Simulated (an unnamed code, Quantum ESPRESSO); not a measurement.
# BaH2 (P6_3/mmc): faulty phonon inputs, part 2 of 2

Wanted: the program's answer to mistakes in the inputs for BaH2 (P6_3/mmc).

Quantum ESPRESSO 7.5; DFT LDA, scalar-relativistic, plane waves, PseudoDojo norm-conserving pseudopotentials.

So far. Step 2 (Self-consistent run for the response): The cell stands at -0.028 GPa, close enough for phonons.

## (3) Zone-centre response (continued)

Optical modes; normalised displacements of the dynamical-matrix file. Modes at Γ, with each element's share of the kinetic energy:

```
mode  frequency (cm⁻¹)  symmetry  Ba %  H %
   1              81.6       E2g   100    0
   2              81.6       E2g   100    0
   3             111.0       B1g   100    0
   4             327.6       A2u     1   99
   5             447.7       B1g     0  100
   6             497.4       E1u     1   99
   7             497.4       E1u     1   99
   8             514.1       E2u     0  100
   9             514.1       E2u     0  100
  10             597.2       A2u     1   99
  11             753.8       B2u     0  100
  12             979.5       E2g     0  100
  13             979.5       E2g     0  100
  14             980.9       E1u     0  100
  15             980.9       E1u     0  100
```

Displacements in mode 1 (81.6 cm⁻¹), the largest set to 1:
```
Ba1 -1.00  0.39  0.00
Ba2  1.00 -0.39  0.00
H3  -0.69  0.27  0.00
H4   0.69 -0.27  0.00
H5   0.00  0.00  0.00
H6   0.00  0.00  0.00
```

Displacements in mode 8 (514.1 cm⁻¹), the largest set to 1:
```
Ba1  0.00  0.00  0.00
Ba2  0.00  0.00  0.00
H3   0.00  0.00  0.00
H4   0.00  0.00  0.00
H5   1.00 -0.39  0.00
H6  -1.00  0.39  0.00
```

Born charge (rows field, columns displacement), before the sum rule (e), principal values of the symmetric part by kind of site:

```
atom  atoms with these values    low  middle   high   mean
 Ba1                        2   2.06    2.42   2.42   2.30
  H3                        2  -1.21   -1.12  -1.12  -1.15
  H5                        2  -1.32   -1.32  -0.86  -1.17
```

In full for H5:

```
-1.32  0.00  0.00
 0.00 -1.32  0.00
 0.00  0.00 -0.86
```

High-frequency dielectric tensor:

```
6.16 0.00 0.00
0.00 6.16 0.00
0.00 0.00 5.34
```

The acoustic modes at Γ come out as far as 1.6 cm⁻¹ from zero, where they should vanish, a small numerical error; the Born charges miss their sum rule by 0.049 e, which is fair.

## (4) Self-consistent run for the response: a misspelt card

The input, scf.in:

```
&control
   calculation = 'scf'
   prefix = 'x'
   outdir = './tmp'
   pseudo_dir = './pseudo'
   tprnfor = .true.
   tstress = .true.
/
&system
   ibrav = 0
   nat = 6
   ntyp = 2
   ecutwfc = 62.0
   occupations = 'fixed'
   nbnd = 14
/
&electrons
   conv_thr = 1.0d-10
   mixing_beta = 0.7
   electron_maxstep = 60
/
ATOMIC_SPECIES
 Ba    137.3270  Ba.upf
 H       1.0080  H.upf
CELL_PARAMETERS angstrom
     4.358081706    0.000000000    0.000000000
    -2.179040855    3.774209467    0.000000000
     0.000000000    0.000000000    5.718609594
ATOMIC_POSITION crystal
 Ba     0.666666667   0.333333333   0.750000000
 Ba     0.333333333   0.666666667   0.250000000
 H      0.333333333   0.666666667   0.750000000
 H      0.666666667   0.333333333   0.250000000
 H      0.000000000   0.000000000   0.500000000
 H      0.000000000   0.000000000   0.000000000
K_POINTS automatic
 6 6 4 0 0 0
```

Run with:

```
> OMP_NUM_THREADS=1 mpirun -n 4 pw.x -nk 4 -in scf.in > scf.out
```

What it wrote:

```text
[banner, memory and clock lines left out]
Program PWSCF v.7.5

Warning: card ATOMIC_POSITION CRYSTAL ignored
Warning: card  BA     0.666666667   0.333333333   0.750000000 ignored
Warning: card  BA     0.333333333   0.666666667   0.250000000 ignored
Warning: card  H      0.333333333   0.666666667   0.750000000 ignored
Warning: card  H      0.666666667   0.333333333   0.250000000 ignored
Warning: card  H      0.000000000   0.000000000   0.500000000 ignored
Warning: card  H      0.000000000   0.000000000   0.000000000 ignored

 %%%%%%%%%%%%%%%%%%%%%%%%%%%%%%%%%%%%%%%%%%%%%%%%%%%%%%%%%%%%%%%%%%%%%%%%%%%%%%
     Error in routine pos_iosys (1):
     atomic position info missing
 %%%%%%%%%%%%%%%%%%%%%%%%%%%%%%%%%%%%%%%%%%%%%%%%%%%%%%%%%%%%%%%%%%%%%%%%%%%%%%

     stopping ...
[abort message of the MPI launcher left out]
[abort message of the MPI launcher left out]

```

The program refused the input: “Error in routine pos_iosys (1): atomic position info missing”.

The fault: a misspelt card.

Card names are matched letter by letter.

## (5) Results

| Property | Result |
| --- | --- |
| A misspelt card (pw.x) | refused: Error in routine pos_iosys (1): atomic position info missing |

**Reading.** An error message ends the chain for a misspelt card.

[Host names and launcher messages were left out of these logs when they were recorded.]

[Logs are printed without paths, hosts, clocks, repeated set-up lines and the standing remarks that a program may print on its own settings, such as how far it seeks lower states.]

[Hosts, paths, dates, database ids (printed as entryN), source tags and the programs' standing remarks are cut or masked in the printed files.]
